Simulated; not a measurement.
Lattice dynamics of ZrRh (Pm-3m). The structure is cubic, space group Pm-3m (No. 221). The conventional cell has a = 3.254 Å, b = 3.254 Å, c = 3.254 Å, α = 90.00°, β = 90.00°, γ = 90.00°. Nearest to Zr lie 8 Rh at 2.82 Å. Rh has 8 Zr at 2.82 Å nearest. Farther neighbours are not listed. The calculation used DFT PBEsol, scalar-relativistic, plane waves, PAW; PAW set soft_1, with cutoff 420 eV, 16×16×16 k-mesh, 4×4×4 q-mesh, Methfessel-Paxton occupations, smearing width 0.2 eV, PAW set soft 1 in one of its runs. The space group after relaxation (within 0.01 Å) is Pm-3m. The volume per atom is 17.2 Å³, the electronic character is no gap on this mesh and the highest optical mode at the zone centre (no LO-TO term) is 163 cm⁻¹. The lowest optical zone-centre mode is 163 cm⁻¹ and the lowest mode on the q mesh (acoustic modes at Γ apart) is -49.8 cm⁻¹. The highest frequency on the path or at a solved wavevector is 223 cm⁻¹ and for “imaginary modes on the 4×4×4 q mesh” the answer is yes. It took 4 runs, 11 min in all on 4 threads of Arm Neoverse V1, shared host (the runs of this entry). Modes are clearly imaginary (beyond 10i cm⁻¹) at 1 of the 10 irreducible wavevectors, most at q = (0.25, 0.25, 0.25) (49.8i cm⁻¹), so this structure is not a minimum of the energy. The optical modes at Γ form one degenerate level at 163 cm⁻¹. The program's warnings: vibrations at or below zero. With no gap, or one that is small against the smearing, the frequencies hang on the k mesh and the smearing, most of all near Kohn anomalies. The phonon runs are without spin polarisation, although the cell has an odd electron count. The PAW files were made for PBE and serve the other functionals too. These are harmonic frequencies at zero temperature: anharmonic shifts, linewidths and thermal expansion are left out.

[Hosts, paths, dates, database ids (printed as entryN), source tags and the programs' standing remarks are cut or masked in the printed files.]
